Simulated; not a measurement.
# Si3N4 (P6_3/m): Sr_Si, q = 0, part 2 of 2

Aim: the structure, spin and electronic states of Sr_Si in Si3N4 (P6_3/m) with charge 0. The model is a cell of 126 host atoms with 1 Si taken out and 1 Sr put in.

Plane-wave PAW DFT, PBEsol; relaxation and single points of a defect supercell.

So far: Set-up; Geometry, PBEsol.

### Step 2. Geometry, PBEsol (continued)

Level of this step: plane-wave PAW DFT, PBEsol; relaxation of all atoms of a defect supercell; PAW set soft_1.

The steps of the relaxation:

```tsv
step	energy less that of the first step (eV)	largest force component (eV/Å)
1	0.0000	14.0796
2	-9.8343	7.6034
3	-14.5905	3.1987
4	-16.0742	0.5722
5	-16.2751	0.8494
6	-16.3363	0.3597
7	-16.3668	0.1623
8	-16.3703	0.0467
9	-16.3712	0.0249
10	-16.3715	0.0136
```

The atoms that moved most (Å, from the sites as typed, ahead of the random displacement, the mean shift of all atoms taken out):

```tsv
atom	dx	dy	dz	length
N62	0.565	-0.453	0.192	0.749
N71	-0.313	0.271	-0.409	0.582
Sr44	0.369	-0.046	-0.261	0.454
N76	0.022	-0.270	-0.002	0.271
Si56	0.251	-0.011	0.052	0.256
N116	0.183	0.135	0.096	0.247
Si52	0.054	-0.232	0.041	0.242
N113	0.019	0.166	0.173	0.241
```

The largest force component ends at 0.0136 eV/Å, within the tolerance of 0.02 eV/Å. The energy fell by 16.37 eV, counted from the randomly displaced start.

Neighbours of Sr44 at the end:

```tsv
atom	distance (Å)
N71	2.166
N62	2.193
N113	2.252
N67	2.260
N83	2.734
Si2	2.811
N20	2.871
Si56	2.897
```

### Step 3. Levels and charges at this geometry

Defect states can disperse in a cell of this size, so the energy is taken again at a 2×2×2 shifted mesh, on the relaxed structure. This run also reports how far each state near the gap is spread.

The sampling is now a 2×2×2 shifted mesh.

The input, q0.point/input.yaml:

```yaml
crystal:
  checkpoint: "../q0.relax.run"
  host: checkpoint
basis:
  ecutwfc: 420
  xc_grid: 2
hamiltonian:
  xc: pbesol
  pseudopotentials: { kind: paw, paw: { folder: soft_1 }, xc_functional: pbe }
kpoints:
  mp_grid: { grid: [2, 2, 2], shift: [0.5, 0.5, 0.5] }
scf:
  occupations: { method: fermi_dirac, width: 0.01 }
  max_iter: 100
output:
  forces: true
  eigenvalues: true
  charged_corrections:
    epsilon: [4.29, 4.29, 4.37]
    static_epsilon: [8.29, 8.29, 8.25]
    defect_position: [0.352834, 0.473222, 0.583333]
  eigenstates: { localisation: true }
  populations: true
  band_densities: [{ bands: [v1, v1] }, { bands: [c1, c1] }]
  write_density: true
  write_potential: true
  volumetric_format: npy
  elf: true
checkpoint:
  read: "../q0.relax.run"
  write: "../q0.point.run"
  compress: false
  write_wavefunctions: false
  write_every: 100000
```

Run with:

```sh
> dft run input.yaml --threads 4 --pin off --max-ram 15073MiB --backend cpu --events-out ev --progress --plain --runs-dir out
```

Numbers of over 12 decimals in the logs are rounded to 6 here.

Log:

```text
[...]
crystal.checkpoint: the structure is that of <dir>, a `relax` run, at its step 10: its result, under pbesol at a charge of 0 e; 126 atoms read, 0 with a starting moment; crystal.structure_sha256 for this input is
[...]
Crystal: 126 atoms, lattice volume = 1318.628 Å³
Basis set: ecut = 420 eV, 25805 PW (Γ), exchange–correlation on 180×180×120 points (8 copies of the dense FFT grid, shifted against one another)
Bands: 417, of which v1, the nominal top of the filled ones, is band 291 counted from 1 (290 counted from 0)
Symmetry: 1 space group operations
[...]
k-points: 4 of 8 (time reversal used)
[...]
Stability of the state it starts from, as read at its close in the unpolarized treatment: not read negative (Ritz values of 1 − χ₀K, real part plus size of imaginary part, from 1.1 to 1.4, by its mixing steps under no symmetry)
[...]
iter 1 solved again at ethr=7.12e-6 eV; its pass at ethr=3.10e-3 eV (dr2=4.14e-2 eV) is discarded
[...]
SCF iter  10: F=-63826.756978 eV  HF=-63826.756978 eV  |F-HF|=3.19e-8  |Δ(HF+E_count)|=   2.19e-8  Δρ=1.28e-6  dr2=3.69e-8  ethr=1.72e-11  ⟨swp⟩=17.0  Hψ=11025  notcnv=0
SCF 1 converged in 10 iterations: F = -63826.756978 eV  dr2 = 3.69e-8
[...]
SCF converged after 10 iterations
Free energy (F): -63826.756978 eV
[...]
Internal energy: -63826.753144 eV  (E = F + TS)
E sigma→0 (E₀):  -63826.755061 eV
Entropy (-TS):   -0.003834 eV (-0.030 meV/atom)
Fermi energy:    8.276442 eV
[...]
--- Forces (eV/Å), atoms counted from 1 ---
  atom   1  Si     0.03683975    -0.02051973     0.01148720
  atom   2  Si     0.00886888     0.02284467    -0.04321284
  [... 41 atoms left out ...]
  atom  44  Sr    -0.03957828    -0.04043601     0.04795461
  [... 4 atoms left out ...]
  atom  49  Si    -0.00990185    -0.02303268    -0.02900753
  [... 12 atoms left out ...]
  atom  62  N     -0.02670546     0.02931135     0.00901060
  [... 4 atoms left out ...]
  atom  67  N      0.03161745     0.00624955    -0.02496831
  [... 3 atoms left out ...]
  atom  71  N     -0.02454624     0.02248432     0.01966305
  [... 11 atoms left out ...]
  atom  83  N     -0.02124401     0.00690512    -0.00192767
  [... 2 atoms left out ...]
  atom  86  Si     0.05634326     0.03402190    -0.01330279
  [... 4 atoms left out ...]
  atom  91  Si    -0.02171445     0.00228540     0.03908439
  [... 21 atoms left out ...]
  atom 113  N      0.00800464     0.02491236     0.01474626
  [... 13 atoms left out ...]
  max |Σ_I F_I| component: 5.52e-5 eV/Å
--- Band table (eV) ---
[...]
[... further k-points left out ...]
--- Löwdin populations: 126 sites ---
  site symbol       q [e]
     0     Si      2.6423
     1     Si      2.7085
  [... 41 atoms left out ...]
    43     Sr      8.1027
  [... 4 atoms left out ...]
    48     Si      2.6677
  [... 12 atoms left out ...]
    61      N      5.8982
  [... 4 atoms left out ...]
    66      N      6.0482
  [... 3 atoms left out ...]
    70      N      5.9407
  [... 11 atoms left out ...]
    82      N      5.9112
  [... 2 atoms left out ...]
    85     Si      2.6806
  [... 4 atoms left out ...]
    90     Si      2.6610
  [... 21 atoms left out ...]
   112      N      6.0468
  [... 13 atoms left out ...]
  spilling = 0.014382 (of n_electrons = 582.000000)
--- Band densities, each state counted as filled ---
  window                                       electrons  max residual (eV)  cut levels
  bands: [v1, v1]                               2.000000             2.1e-9           0
  bands: [c1, c1]                               2.000000             4.2e-7           0
```

The job ended after 5.2 min (4 threads of Arm Neoverse V1, shared host; peak memory 9 GiB; 20 min of CPU time).

In the SCF lines HF is the Harris–Foulkes energy and dr2 the Hartree energy of the density residual, in eV; the loop may stop once dr2 is under the threshold and the program's other checks hold. Hψ counts applications of the Hamiltonian.

Under PBEsol at a 2×2×2 shifted mesh the largest force component on this structure is 0.06 eV/Å.

From eigenstates.tsv, first k-point; energies on the run's zero. The participation number counts the atoms that a state is spread over, of 126; bands count from 0.

```tsv
spin	band	energy (eV)	occupation	participation	largest share on	share
both	285	7.785	2.00	33.8	N62	0.08
both	286	7.807	2.00	28.3	N62	0.08
both	287	7.864	2.00	33.1	N108	0.08
both	288	7.941	2.00	36.5	N113	0.07
both	289	8.004	2.00	47.4	N106	0.06
both	290	8.189	2.00	9.3	N67	0.29
both	291	8.321	0.02	9.9	N62	0.23
both	292	12.594	0.00	49.0	Si56	0.07
both	293	12.675	0.00	60.3	Si56	0.06
both	294	12.834	0.00	97.6	Si56	0.03
both	295	12.874	0.00	94.4	Si56	0.02
```

Under PBEsol at the first k-point of a 2×2×2 shifted mesh, the highest filled state is spread over 9 of 126 atoms, and the lowest empty one, 0.13 eV above it, is spread over 10 of 126 atoms.

Valence electrons by atom (Löwdin), nearest atoms first, with the excess over far atoms of the same element, which can also hold differences between inequivalent host sites (the log counts sites from 0):

```tsv
atom	distance from the centre (Å)	electrons	excess
Sr44	0.46	8.103	-
N67	1.96	6.048	0.144
N113	1.97	6.047	0.143
N71	2.26	5.941	0.036
N62	2.47	5.898	-0.006
Si86	2.87	2.681	0.039
N83	3.03	5.911	0.007
Si2	3.03	2.709	0.067
```

Smooth density of the highest filled band in the ab plane at fractional z = 0.583, through the centre, with atoms of Si and Sr and N within 0.45 Å of it.

Values in Å⁻³, 13 rows by 16 columns, each cell a mean:
```
0.00 0.00 0.00 0.00 0.00 0.00 0.00 0.00 0.00 0.00 0.00 0.00 0.00 0.00 0.00 0.00
0.00 0.00 0.00 0.00 0.00 0.00 0.00 0.00 0.00 0.00 0.00 0.00 0.00 0.00 0.00 0.00
0.00 0.00 0.00 0.00 0.00 0.00 0.00 0.00 0.00 0.01 0.00 0.00 0.00 0.00 0.01 0.00
0.00 0.00 0.00 0.00 0.00 0.00 0.00 0.00 0.02 0.00 0.00 0.00 0.00 0.00 0.00 0.00
0.00 0.00 0.00 0.00 0.00 0.00 0.00 0.00 0.00 0.00 0.00 0.00 0.00 0.00 0.00 0.00
0.00 0.00 0.00 0.02 0.02 0.00 0.00 0.00 0.00 0.00 0.00 0.00 0.00 0.00 0.00 0.00
0.00 0.00 0.01 0.29 0.07 0.00 0.00 0.00 0.00 0.01 0.00 0.00 0.00 0.00 0.00 0.00
0.00 0.01 0.22 0.11 0.00 0.00 0.00 0.00 0.00 0.01 0.00 0.00 0.00 0.02 0.03 0.00
0.00 0.01 0.03 0.01 0.00 0.01 0.00 0.00 0.00 0.00 0.00 0.00 0.00 0.00 0.00 0.00
0.00 0.00 0.00 0.00 0.01 0.02 0.00 0.00 0.00 0.00 0.00 0.00 0.00 0.00 0.00 0.00
0.00 0.00 0.00 0.00 0.00 0.00 0.00 0.00 0.00 0.00 0.00 0.00 0.00 0.00 0.01 0.00
0.00 0.00 0.00 0.01 0.00 0.00 0.00 0.00 0.00 0.00 0.00 0.00 0.00 0.00 0.03 0.01
0.00 0.00 0.01 0.00 0.00 0.00 0.00 0.00 0.00 0.00 0.00 0.00 0.00 0.00 0.00 0.00
```
Columns run along a (13.2 Å), rows up along b (13.2 Å). Atoms in or near the plane, at fractional coordinates: Si at (0.02, 0.80), Sr at (0.37, 0.45), Si at (0.69, 0.14), Si at (0.18, 0.19), Si at (0.53, 0.88), Si at (0.86, 0.55), Si at (0.12, 0.64), Si at (0.46, 0.30), Si at (0.79, 0.98), N at (0.00, 0.67), N at (0.32, 0.27), N at (0.67, 0.00), N at (0.20, 0.45), N at (0.54, 0.12) and more.

Smooth density of the lowest empty band in the ab plane at fractional z = 0.583, through the centre, with atoms of Si and Sr and N within 0.45 Å of it.

Ten steps, logarithmic in the rise over the least value, from '0' (0.00 Å⁻³) to '9' (0.37 Å⁻³), each cell a mean:
```
0012343100000000000000000000000000000
0000110000000000000000000000000000000
0000000000000000000000000000000000000
0000000000000000000001110000000000100
0000000000000000000003210000000001100
0000000001000000001322100000000110000
0000000000000000012420000000000000000
0000000000000000001100000000000000000
0000000000000000000000000000000000000
0000000000000000000000000000000000000
0000000112100022100000000000000000000
0000001343102454200011001000000000000
0000002552002442000232221000000000100
0000135520036752000231210000000112100
0000244310134322100000000000001100000
0000111100246764210000000000000000000
0000000013589841000000000000000000000
0000000112589853100000000000000000000
0000000014798642000000000000000000000
0000000013443210000000000000000000000
0000001455210000000000000000000011100
0000012897410000000000000000000001100
0002478664100000000000000000000000000
0013577400000000000000000000000000000
```
Columns run along a (13.2 Å), rows up along b (13.2 Å). Atoms in or near the plane, at fractional coordinates: Si at (0.02, 0.80), Sr at (0.37, 0.45), Si at (0.69, 0.14), Si at (0.18, 0.19), Si at (0.53, 0.88), Si at (0.86, 0.55), Si at (0.12, 0.64), Si at (0.46, 0.30), Si at (0.79, 0.98), N at (0.00, 0.67), N at (0.32, 0.27), N at (0.67, 0.00), N at (0.20, 0.45), N at (0.54, 0.12) and more.

Valence density in the ab plane at fractional z = 0.583, through the centre, with atoms of Si and Sr and N within 0.45 Å of it. It is the smooth field of the valence electrons, not physical close to the nuclei.

Values in e/Å³, 13 rows by 16 columns, each cell a mean:
```
0.0 0.1 0.2 0.1 0.1 0.1 0.1 0.1 0.2 0.8 1.9 0.8 0.2 0.2 0.1 0.0
0.2 0.2 0.1 0.1 0.4 0.2 0.1 0.2 0.2 0.4 0.2 0.1 0.2 0.2 0.5 0.4
0.2 0.2 0.2 1.8 2.3 0.3 0.1 0.3 1.5 1.8 0.2 0.1 0.1 1.4 2.8 0.8
1.6 0.5 0.5 1.4 0.5 0.0 0.0 0.4 2.0 1.0 0.1 0.1 0.2 0.8 0.6 0.7
2.1 0.4 0.2 0.2 0.0 0.0 0.0 0.1 0.2 0.1 0.1 0.1 0.1 0.1 0.4 2.1
0.2 0.2 0.2 0.1 0.1 0.1 0.2 0.1 0.1 0.1 0.2 0.1 0.2 0.2 0.4 0.5
0.1 0.1 0.7 2.0 0.6 1.3 1.9 0.4 0.6 2.0 0.6 0.1 0.2 0.5 1.1 0.3
0.1 0.2 1.5 1.6 0.6 2.0 1.2 0.3 1.7 1.7 0.2 0.0 0.2 2.0 2.3 0.3
0.1 0.1 0.2 0.1 0.3 1.1 0.6 0.3 0.4 0.1 0.0 0.0 0.2 0.6 0.3 0.1
0.1 0.1 0.2 0.3 1.6 2.4 0.7 0.2 0.2 0.1 0.0 0.1 0.1 0.1 0.1 0.1
0.2 0.2 0.2 0.4 0.5 0.2 0.1 0.2 0.6 0.9 0.4 0.2 0.2 0.1 0.8 0.9
0.1 0.1 1.0 2.1 0.4 0.1 0.1 0.5 2.6 1.8 0.4 0.4 0.2 0.8 2.8 1.0
0.0 0.2 1.6 1.5 0.2 0.1 0.1 0.3 0.5 0.3 1.9 1.9 0.4 0.6 0.5 0.1
```
Columns run along a (13.2 Å), rows up along b (13.2 Å). Atoms in or near the plane, at fractional coordinates: Si at (0.02, 0.80), Sr at (0.37, 0.45), Si at (0.69, 0.14), Si at (0.18, 0.19), Si at (0.53, 0.88), Si at (0.86, 0.55), Si at (0.12, 0.64), Si at (0.46, 0.30), Si at (0.79, 0.98), N at (0.00, 0.67), N at (0.32, 0.27), N at (0.67, 0.00), N at (0.20, 0.45), N at (0.54, 0.12) and more.

From the caveats of place-levels on the PBEsol run of this state at a 2×2×2 shifted mesh, each cut to its opening words:

- charge 0: the far atoms show a dipole or second moment of the defect's charge, for which the correction takes or leaves out 0.053 eV: further moments aren't read, and [...]

### Step 4. Results

| Quantity | Value |
| --- | --- |
| charge | 0 |
| total moment | none, the run has no spin polarisation |
| energy over the lowest state of this charge, uncorrected | 0.05 eV |
| energy gained in the first finished relaxation of this state as set up | 16.37 eV, from the randomly displaced start |
| largest displacement from the ideal sites | 0.75 Å |
| neighbours of Sr44 | N 2.17, N 2.19, N 2.25, N 2.26, N 2.73, Si 2.81, N 2.87 Å |
| move of Sr44 off its site | 0.45 Å |
| highest filled state at the first k-point | spread over 9 of 126 atoms |
| lowest empty state at the first k-point | 0.13 eV above it, spread over 10 of 126 atoms |

**Reading.** At charge 0 the cell relaxes by 16.37 eV from its start (a figure that depends in part on that start) in its first finished relaxation; after the last one (PBEsol) atoms stand up to 0.75 Å from the ideal sites; at the first k-point the highest filled state is spread over 9 of 126 atoms and the lowest empty one lies 0.13 eV above it. place-levels (PBEsol) holds charge 0 at 2 μB (lowest) and 0 μB (0.05 eV over the lowest), and puts (+1/0) at -0.03 eV (with band filling) and (0/−1) at 0.21 eV above the valence top, with a gap of 4.19 eV. Another run of this charge, with another spin or start, lies 0.05 eV lower under PBEsol at a 2×2×2 shifted mesh, a margin that sampling or further relaxation can turn. The energy fell by 16.371 eV from the randomly displaced start; against the sites as typed, N62 ends farthest off, by 0.75 Å, once the mean shift is taken out. What this leaves open: the images are only 8.7 Å apart; PBEsol makes the gap too small and tends to spread out bound carriers.

[Logs are printed without paths, hosts, clocks, repeated set-up lines and the standing remarks that a program may print on its own settings, such as how far it seeks lower states.]

[Hosts, paths, dates, database ids (printed as entryN), source tags and the programs' standing remarks are cut or masked in the printed files.]

[A defect's name tells the site on which it was built; relaxed atoms can leave that site.]

[For some hosts the program warned that the k-mesh of the response run may be too coarse for force constants and the static dielectric constant; such warnings are not shown here.]
